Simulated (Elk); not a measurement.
# Which kernel shows the exciton? All-electron spectra of K2S (Fm-3m)

Can a cheap TDDFT kernel stand in for the Bethe-Salpeter equation in K2S (Fm-3m)?

Calculated with Elk 11.2.3 (patched build); PBE with a scissors shift, linear response and BSE, all-electron APW+lo.

**1. Starting point**

The structure is cubic, space group Fm-3m (No. 225). The conventional cell has a = 7.391 Å, b = 7.391 Å, c = 7.391 Å, α = 90.00°, β = 90.00°, γ = 90.00°. K has 4 S at 3.20 Å nearest. Nearest to S lie 8 K at 3.20 Å. Farther neighbours and most contacts between anions are not listed.

The cell and positions come from the Crystallography Open Database and are kept as given unless a step says otherwise.

**2. Ground state**

Input file elk.in:

```
tasks
  0

xctype
  20

rgkmax
  8.5

gmaxvr
  18.0

lmaxapw
  10

lmaxo
  8

nxlo
  2

lorbcnd
  .true.

autolinengy
  .true.

tshift
  .false.

ngridk
  6 6 6

swidth
  0.0005

maxscl
  80

sppath
  './'

avec
  -0.0000000000 6.9834828936 6.9834828936
  6.9834828936 -0.0000000000 6.9834828936
  6.9834828936 6.9834828936 -0.0000000000

atoms
  2
  'K.in'
  2
  0.2500000000 0.2500000000 0.2500000000
  0.7500000000 0.7500000000 0.7500000000
  'S.in'
  1
  0.0000000000 0.0000000000 0.0000000000
```

Run with:

```
OMP_NUM_THREADS=4 elk > log
```

Numbers of over 12 decimals in the logs are rounded to 6 here.

Log:

```text
┌─────────────────────────┐
│ Elk code version 11.2.3 │
└─────────────────────────┘

All units are atomic (Hartree, Bohr, etc.)

┌─────────────────────────────────────────────────┐
│ Ground-state run starting from atomic densities │
└─────────────────────────────────────────────────┘

Lattice vectors :
  -0.000000000       6.983482894       6.983482894
   6.983482894      -0.000000000       6.983482894
   6.983482894       6.983482894      -0.000000000

Reciprocal lattice vectors :
 -0.4498604352      0.4498604352      0.4498604352
  0.4498604352     -0.4498604352      0.4498604352
  0.4498604352      0.4498604352     -0.4498604352

Unit cell volume      :    681.1554199
Brillouin zone volume :   0.3641609627

Muffin-tin inner radius fraction :   0.1000000000E-01

Nuclei treated as point charges

Species : 1 (K)
 parameters loaded from : K.in
 name : potassium
 nuclear charge    :   -19.00000000
 electronic charge :    19.00000000
 atomic mass :    71271.84090
 muffin-tin radius :    2.400000000
 number of radial points in muffin-tin :    993
 inner part over the whole radius :   0.9891652203E-02
 number on inner part of muffin-tin    :    697
 approximate nuclear radius :   0.6514746337E-04
 number of mesh points to nuclear radius :    319
 atomic positions (lattice), magnetic fields (Cartesian) :
  1 :   0.25000000  0.25000000  0.25000000    0.00000000  0.00000000  0.00000000
  2 :  -0.25000000 -0.25000000 -0.25000000    0.00000000  0.00000000  0.00000000

Species : 2 (S)
 parameters loaded from : S.in
 name : sulphur
 nuclear charge    :   -16.00000000
 electronic charge :    16.00000000
 atomic mass :    58450.91931
 muffin-tin radius :    2.200000000
 number of radial points in muffin-tin :    793
 inner part over the whole radius :   0.9890556315E-02
 number on inner part of muffin-tin    :    554
 approximate nuclear radius :   0.6195814986E-04
 number of mesh points to nuclear radius :    251
 atomic positions (lattice), magnetic fields (Cartesian) :
  1 :   0.00000000  0.00000000  0.00000000    0.00000000  0.00000000  0.00000000

Total number of atoms per unit cell :    3
Total muffin-tin volume :    160.4139097
 ratio of muffin-tin to unit cell volume :   0.2355026547

Spin treatment :
 spin-unpolarised

Number of Bravais lattice symmetries :   48
Number of crystal symmetries         :   48
Crystal has inversion symmetry
Real symmetric eigensolver will be used

k-point grid :      6     6     6
k-point offset :    0.000000000       0.000000000       0.000000000
k-point set is reduced with full crystal symmetry group
Total number of k-points :       16

Muffin-tin radius times maximum |G+k| :    8.500000000
 using average radius
Maximum |G+k| for APW functions       :    3.642857143
Maximum (1/2)|G+k|²                   :    6.635204082
Maximum |G| for potential and density :    18.00000000
[...]
electron kinetic            :      1614.3780986857
 core electron kinetic       :      1530.8029231945
 Coulomb                     :     -3125.7411442500
 Coulomb potential           :     -2413.7470087355
 nuclear-nuclear             :     -223.59675272563
 electron-nuclear            :     -3394.5023856323
 Hartree                     :      492.35799410790
 Madelung                    :     -1918.8676398823
 xc potential                :     -126.58482331562
 exchange                    :     -90.649735237291
 correlation                 :     -2.136807
 electron entropic           :    -0.11831901084535E-11
 total energy                :     -1604.1495873901

Difference between fixed linearisation and Fermi energies (dlefe) :  -0.2662568673

Density of states at Fermi energy :   0.1999123086E-06
 (states/Hartree/unit cell)

Estimated indirect band gap :   0.1485003689
 from k-point 13 to k-point 1
Estimated direct band gap   :   0.1547486550
 at k-point 1

Charges :
 core                        :    30.00000000
 valence                     :    24.00000000
 interstitial                :    3.956543274
 muffin-tins (core leakage)
  species : 1 (K)
   atom 1                    :    17.53473647     ( -0.1024217280E-06)
   atom 2                    :    17.53473647     ( -0.1024217280E-06)
  species : 2 (S)
   atom 1                    :    14.97398378     (  0.6804994847E-04)
 total in muffin-tins        :    50.04345673
 total calculated charge     :    53.99994257
 total charge                :    54.00000000
 error                       :   0.5743010345E-04

[... loops left out ...]

┌──────────────────┐
│ Loop number : 15 │
└──────────────────┘

Energies :
 Fermi                       :     0.53168254678103E-01
 sum of occupied eigenvalues :     -920.44846941718
 electron kinetic            :      1613.5278565538
 core electron kinetic       :      1530.2622641842
 Coulomb                     :     -3124.4862567374
 Coulomb potential           :     -2414.1841180547
 nuclear-nuclear             :     -223.59675272563
 electron-nuclear            :     -3391.4090846324
 Hartree                     :      490.51958062060
 Madelung                    :     -1917.3941977101
 xc potential                :     -119.79220791629
 exchange                    :     -90.475240337890
 correlation                 :     -2.136466
 electron entropic           :    -0.11847518673956E-11
 total energy                :     -1603.5701066870

Difference between fixed linearisation and Fermi energies (dlefe) :  -0.1055932531

Density of states at Fermi energy :   0.1999162098E-06
 (states/Hartree/unit cell)

Estimated indirect band gap :   0.8817915387E-01
 from k-point 13 to k-point 1
Estimated direct band gap   :   0.9560689140E-01
 at k-point 1

Charges :
 core                        :    30.00000000
 valence                     :    24.00000000
 interstitial                :    4.291876270
 muffin-tins (core leakage)
  species : 1 (K)
   atom 1                    :    17.60892598     ( -0.1016691993E-06)
   atom 2                    :    17.60892598     ( -0.1016691993E-06)
  species : 2 (S)
   atom 1                    :    14.49027178     (  0.6964249423E-04)
 total in muffin-tins        :    49.70812373
 total calculated charge     :    53.99994130
 total charge                :    54.00000000
 error                       :   0.5870237557E-04

┌──────────────────────────────┐
│ Self-consistent loop stopped │
└──────────────────────────────┘

Wrote STATE.OUT
```

The job ended after 25 s (4 threads of Arm Neoverse V1, shared host; peak memory 0.33 GiB; 79 s of CPU time).

Gap 2.40 eV, least direct gap 2.60 eV on this mesh.

**3. TB09 potential**

Changes to elk.in since step 2:

```diff
@@ -4,3 +4,3 @@
 xctype
-  20
+  100 208 12
 
@@ -18,9 +18,3 @@
 
-nxlo
-  2
-
 lorbcnd
-  .true.
-
-autolinengy
   .true.
@@ -37,3 +31,15 @@
 maxscl
-  80
+  200
+
+mixtype
+  1
+
+epspot
+  1.e-5
+
+epsengy
+  1.0
+
+beta0
+  0.05
```

Run with:

```
OMP_NUM_THREADS=4 elk > log
```

Log:

```text
┌─────────────────────────┐
│ Elk code version 11.2.3 │
└─────────────────────────┘

All units are atomic (Hartree, Bohr, etc.)

┌─────────────────────────────────────────────────┐
│ Ground-state run starting from atomic densities │
└─────────────────────────────────────────────────┘

Lattice vectors :
  -0.000000000       6.983482894       6.983482894
   6.983482894      -0.000000000       6.983482894
   6.983482894       6.983482894      -0.000000000

Reciprocal lattice vectors :
 -0.4498604352      0.4498604352      0.4498604352
[...]
muffin-tins (core leakage)
  species : 1 (K)
   atom 1                    :    17.67399807     ( -0.1113913530E-06)
   atom 2                    :    17.67399807     ( -0.1113913530E-06)
  species : 2 (S)
   atom 1                    :    14.65570052     (  0.6494993295E-04)
 total in muffin-tins        :    50.00369666
 total calculated charge     :    53.99994818
 total charge                :    54.00000000
 error                       :   0.5181724318E-04

Tran-Blaha '09 constant c :    1.348099001

┌──────────────────────────────┐
│ Self-consistent loop stopped │
└──────────────────────────────┘

Wrote STATE.OUT
[key lines of the parts left out:]
total energy                :     -1510.4680471205
```

Wall time 7.2 min (4 threads); peak memory 0.33 GiB.

Gap 4.98 eV, least direct gap 5.13 eV on this mesh. The potential's own target was not met, but the gap had settled. The shift taken is 2.527 eV.

**4. Shifted mesh for spectra**

Spectra converge faster on a mesh shifted off the symmetry points, so the states are solved again there.

Changes to elk.in since step 3:

```diff
@@ -4,3 +4,3 @@
 xctype
-  100 208 12
+  20
 
@@ -18,3 +18,9 @@
 
+nxlo
+  2
+
 lorbcnd
+  .true.
+
+autolinengy
   .true.
@@ -25,3 +31,3 @@
 ngridk
-  6 6 6
+  2 2 2
 
@@ -31,15 +37,9 @@
 maxscl
-  200
+  80
 
-mixtype
-  1
+vkloff
+  0.05 0.15 0.25
 
-epspot
-  1.e-5
-
-epsengy
-  1.0
-
-beta0
-  0.05
+nempty
+  10
```

Run with:

```
OMP_NUM_THREADS=4 elk > log
```

Log:

```text
┌─────────────────────────┐
│ Elk code version 11.2.3 │
└─────────────────────────┘

All units are atomic (Hartree, Bohr, etc.)

┌─────────────────────────────────────────────────┐
│ Ground-state run starting from atomic densities │
└─────────────────────────────────────────────────┘

Lattice vectors :
  -0.000000000       6.983482894       6.983482894
   6.983482894      -0.000000000       6.983482894
   6.983482894       6.983482894      -0.000000000

Reciprocal lattice vectors :
 -0.4498604352      0.4498604352      0.4498604352
[...]
interstitial                :    4.286080990
 muffin-tins (core leakage)
  species : 1 (K)
   atom 1                    :    17.60927995     ( -0.1016717359E-06)
   atom 2                    :    17.60927995     ( -0.1016717359E-06)
  species : 2 (S)
   atom 1                    :    14.49535911     (  0.6968380374E-04)
 total in muffin-tins        :    49.71391901
 total calculated charge     :    53.99994052
 total charge                :    54.00000000
 error                       :   0.5948134847E-04

┌──────────────────────────────┐
│ Self-consistent loop stopped │
└──────────────────────────────┘

Wrote STATE.OUT
[key lines of the parts left out:]
total energy                :     -1603.5684110431
```

It took 17 s on 4 threads; peak memory 0.33 GiB.

Gap 2.65 eV, least direct gap 2.83 eV on this mesh.

**5. Independent particles**

The simplest spectrum: a sum over transitions, no local fields.

Changes to elk.in since step 4:

```diff
@@ -1,3 +1,4 @@
 tasks
-  0
+  120
+  121
 
@@ -33,8 +34,2 @@
 
-swidth
-  0.0005
-
-maxscl
-  80
-
 vkloff
@@ -44,2 +39,20 @@
   10
+
+swidth
+  0.00551
+
+scissor
+  0.09286
+
+gmaxrf
+  2.5
+
+wplot
+  282 100 0
+  0.0 0.5192
+
+optcomp
+  1 1
+  2 2
+  3 3
```

Run with:

```
OMP_NUM_THREADS=4 elk > log
```

Log:

```text
┌─────────────────────────────────┐
│ Elk code version 11.2.3 started │
└─────────────────────────────────┘

Info(readinput): the functional depends on the density's gradient
 muffin-tin radial points multiplied by    2.00000
 (not where nrmtscf is given)

┌────────────────────┐
│ Current task : 120 │
└────────────────────┘

Info(genpmat): 1 of 8 k-points
Info(genpmat): 2 of 8 k-points
[... further progress lines ...]

Info(writepmat):
 momentum matrix elements written to file PMAT.OUT

┌────────────────────┐
│ Current task : 121 │
└────────────────────┘
Info(dielectric): 1 of 8 k-points
Info(dielectric): 2 of 8 k-points
[... further progress lines ...]

Info(dielectric):
 dielectric tensor written to EPSILON_ij.OUT
 optical conductivity written to SIGMA_ij.OUT
 for components
  i = 1, j = 1
  i = 2, j = 2
  i = 3, j = 3

┌──────────────────┐
│ Elk code stopped │
└──────────────────┘
```

Wall time 1.4 s (4 threads); peak memory 0.22 GiB; 3.3 s of CPU time.

ε(0) = 2.95, tallest peak 8.29 at 7.92 eV.

**6. RPA with local fields**

Local fields come in through the Hartree kernel.

Changes to elk.in since step 5:

```diff
@@ -1,4 +1,3 @@
 tasks
-  120
-  121
+  320
 
@@ -47,3 +46,3 @@
 gmaxrf
-  2.5
+  1.5
 
@@ -57,2 +56,5 @@
   3 3
+
+fxctype
+  1
```

Run with:

```
OMP_NUM_THREADS=4 elk > log
```

Log:

```text
┌─────────────────────────────────┐
│ Elk code version 11.2.3 started │
└─────────────────────────────────┘

Info(readinput): the functional depends on the density's gradient
 muffin-tin radial points multiplied by    2.00000
 (not where nrmtscf is given)

┌────────────────────┐
│ Current task : 320 │
└────────────────────┘
Info(tddftlr): 1 of 8 k-points
Info(tddftlr): 2 of 8 k-points
[... further progress lines ...]

Info(tddftlr):
 Dielectric tensor written to EPSILON_TDDFT_ij.OUT
 Inverse written to EPSINV_TDDFT_ij.OUT
 Macroscopic part written to EPSM_TDDFT_ij.OUT
 for components
  i = 1, j = 1
  i = 2, j = 2
  i = 3, j = 3

 Faraday angle parameters Δδ and Δβ written to FARADAY.OUT
 MOKE Kerr angle written to KERR_TDDFT.OUT
 Magnetic linear dichroism (MLD) spectrum written to MLD.OUT

 Note that the q-vector is zero and therefore the head of the
 tensor is a 3 × 3 matrix and the wings are 3 × ngrf matrices

┌──────────────────┐
│ Elk code stopped │
└──────────────────┘
```

Elapsed: 3.5 s, on 4 threads; peak memory 0.28 GiB; 12 s of CPU time.

ε(0) = 2.54, tallest peak 5.39 at 8.02 eV.

**7. Bootstrap kernel**

The bootstrap kernel is long-ranged and tied to the screening, and can bind an exciton.

Changes to elk.in since step 6:

```diff
@@ -58,3 +58,3 @@
 fxctype
-  1
+  210
```

Run with:

```
OMP_NUM_THREADS=4 elk > log
```

Log:

```text
┌─────────────────────────────────┐
│ Elk code version 11.2.3 started │
└─────────────────────────────────┘

Info(readinput): the functional depends on the density's gradient
 muffin-tin radial points multiplied by    2.00000
 (not where nrmtscf is given)

┌────────────────────┐
│ Current task : 320 │
└────────────────────┘
Info(tddftlr): 1 of 8 k-points
Info(tddftlr): 2 of 8 k-points
[... further progress lines ...]
Info(tddftlr): done 10 bootstrap iterations
 head of matrix v⁻¹⸍² f_xc v⁻¹⸍² :   0.2445401092
  multiplied by -4π gives α :   -3.072981643

Info(tddftlr):
 Dielectric tensor written to EPSILON_TDDFT_ij.OUT
 Inverse written to EPSINV_TDDFT_ij.OUT
 Macroscopic part written to EPSM_TDDFT_ij.OUT
 for components
  i = 1, j = 1
  i = 2, j = 2
  i = 3, j = 3

 Faraday angle parameters Δδ and Δβ written to FARADAY.OUT
 MOKE Kerr angle written to KERR_TDDFT.OUT
 Magnetic linear dichroism (MLD) spectrum written to MLD.OUT

 Note that the q-vector is zero and therefore the head of the
 tensor is a 3 × 3 matrix and the wings are 3 × ngrf matrices

┌──────────────────┐
│ Elk code stopped │
└──────────────────┘
```

Elapsed: 4.7 s, on 4 threads; peak memory 0.28 GiB; 13 s of CPU time.

ε(0) = 2.97, tallest peak 7.70 at 5.21 eV.

**8. Adiabatic LDA kernel**

A local kernel lacks the 1/q² term that binds excitons in a solid.

Changes to elk.in since step 7:

```diff
@@ -58,3 +58,3 @@
 fxctype
-  210
+  3
```

Run with:

```
OMP_NUM_THREADS=4 elk > log
```

Log:

```text
┌─────────────────────────────────┐
│ Elk code version 11.2.3 started │
└─────────────────────────────────┘

Info(readinput): the functional depends on the density's gradient
 muffin-tin radial points multiplied by    2.00000
 (not where nrmtscf is given)

┌────────────────────┐
│ Current task : 320 │
└────────────────────┘
Info(tddftlr): 1 of 8 k-points
Info(tddftlr): 2 of 8 k-points
[... further progress lines ...]

Info(tddftlr):
 Dielectric tensor written to EPSILON_TDDFT_ij.OUT
 Inverse written to EPSINV_TDDFT_ij.OUT
 Macroscopic part written to EPSM_TDDFT_ij.OUT
 for components
  i = 1, j = 1
  i = 2, j = 2
  i = 3, j = 3

 Faraday angle parameters Δδ and Δβ written to FARADAY.OUT
 MOKE Kerr angle written to KERR_TDDFT.OUT
 Magnetic linear dichroism (MLD) spectrum written to MLD.OUT

 Note that the q-vector is zero and therefore the head of the
 tensor is a 3 × 3 matrix and the wings are 3 × ngrf matrices

┌──────────────────┐
│ Elk code stopped │
└──────────────────┘
```

Run time: 7.7 s. Hardware: 4 threads; peak memory 0.28 GiB; 16 s of CPU time.

ε(0) = 2.67, tallest peak 5.72 at 7.97 eV.

**9. Inverse dielectric matrix**

The static inverse dielectric matrix screens the electron-hole attraction in the next steps.

Changes to elk.in since step 8:

```diff
@@ -1,3 +1,3 @@
 tasks
-  320
+  180
 
@@ -46,3 +46,3 @@
 gmaxrf
-  1.5
+  2.5
 
@@ -56,5 +56,2 @@
   3 3
-
-fxctype
-  3
```

Run with:

```
OMP_NUM_THREADS=4 elk > log
```

Log:

```text
┌─────────────────────────────────┐
│ Elk code version 11.2.3 started │
└─────────────────────────────────┘

Info(readinput): the functional depends on the density's gradient
 muffin-tin radial points multiplied by    2.00000
 (not where nrmtscf is given)

┌────────────────────┐
│ Current task : 180 │
└────────────────────┘

Info(epsinv): 1 of 3 q-points
Info(epsinv): 2 of 3 q-points
Info(epsinv): 3 of 3 q-points

Info(writeepsinv):
 inverse RPA dielectric function, ϵ⁻¹(G,G',q,w), written to EPSINV.OUT

┌──────────────────┐
│ Elk code stopped │
└──────────────────┘
```

The job ended after 14 s (4 threads; peak memory 0.26 GiB; 52 s of CPU time).

**10. BSE**

Light makes an electron and a hole together. The Bethe-Salpeter equation adds their screened attraction and their exchange, in a window of bands around the gap.

Changes to elk.in since step 9:

```diff
@@ -1,3 +1,5 @@
 tasks
-  180
+  185
+  186
+  187
 
@@ -57,2 +59,8 @@
 
+nvbse
+  4
+
+ncbse
+  4
+
 sppath
```

Run with:

```
OMP_NUM_THREADS=4 elk > log
```

Log:

```text
┌─────────────────────────────────┐
│ Elk code version 11.2.3 started │
└─────────────────────────────────┘

Info(readinput): the functional depends on the density's gradient
 muffin-tin radial points multiplied by    2.00000
 (not where nrmtscf is given)

┌────────────────────┐
│ Current task : 185 │
└────────────────────┘

Info(writehmlbse): setting up BSE Hamiltonian matrix
Info(hmlxbse): 1 of 8 k-points
Info(hmlxbse): 2 of 8 k-points
[... further progress lines ...]

Info(writehmlbse): BSE Hamiltonian matrix written to HMLBSE.OUT

┌────────────────────┐
│ Current task : 186 │
└────────────────────┘
Info(writeevbse): diagonalising the BSE Hamiltonian matrix

Info(writeevbse):
 BSE eigenvectors and eigenvalues written to EVBSE.OUT
 BSE eigenvalues written to EIGVAL_BSE.OUT

┌────────────────────┐
│ Current task : 187 │
└────────────────────┘

Info(dielectric_bse):
 dielectric tensor written to EPSILON_BSE_ij.OUT
 for components
  i = 1, j = 1
  i = 2, j = 2
  i = 3, j = 3

┌──────────────────┐
│ Elk code stopped │
└──────────────────┘
```

The job ended after 4.4 s (4 threads; peak memory 0.27 GiB; 15 s of CPU time).

ε(0) = 2.56, tallest peak 6.68 at 3.81 eV; lowest state 3.814 eV.

The ε₂, BSE has structure finer than the step of the table below, so its rows give means over 0.25 eV, whole bins alone (the curve runs from 0 to 14.1 eV). Peaks (eV: height): 3.808: 6.68, 4.709: 2.22, 5.411: 3.90, 6.262: 6.52.

Broadening 0.15 eV; scissors 2.53 eV from TB09; shifted mesh; transition window only; mean of xx, yy and zz. Limits: finite bands, cutoff and mesh; coarse k mesh; exciton not shown settled in the k mesh. Table of ε₂, BSE by photon energy; means over each step:

```
photon energy (eV)  ε₂, BSE
              0.25  0.00508
              0.50   0.0104
              0.75   0.0161
              1.00   0.0225
              1.25   0.0300
              1.50   0.0392
              1.75   0.0508
              2.00   0.0663
              2.25   0.0882
              2.50    0.121
              2.75    0.176
              3.00    0.282
              3.25    0.536
              3.50     1.46
              3.75     5.13
              4.00     4.23
              4.25     1.42
              4.50     1.23
              4.75     1.95
              5.00     1.25
              5.25     2.39
              5.50     3.16
              5.75     1.79
              6.00     3.18
              6.25     6.01
              6.50     4.72
              6.75     3.66
              7.00     1.85
              7.25     1.54
              7.50     1.38
              7.75    0.952
              8.00    0.383
              8.25    0.203
              8.50    0.145
              8.75    0.116
              9.00    0.140
              9.25    0.105
              9.50   0.0611
              9.75   0.0467
             10.00   0.0386
             10.25   0.0329
             10.50   0.0285
             10.75   0.0251
             11.00   0.0223
             11.25   0.0199
             11.50   0.0180
             11.75   0.0164
             12.00   0.0150
             12.25   0.0138
             12.50   0.0129
             12.75   0.0123
             13.00   0.0123
             13.25   0.0151
             13.50   0.0158
             13.75   0.0147
```

(Part 1 of 2 ends here.)

[Paths, hosts, dates, memory and timing lines, banners, echoed tables and standing remarks are left out of the program output.]

[Logs are printed without paths, hosts, clocks, repeated set-up lines and the standing remarks that a program may print on its own settings, such as how far it seeks lower states.]

[Runs of the session that timed out or met a known fault of the program may be left out.]

[Hosts, paths, dates, database ids (printed as entryN), source tags and the programs' standing remarks are cut or masked in the printed files.]
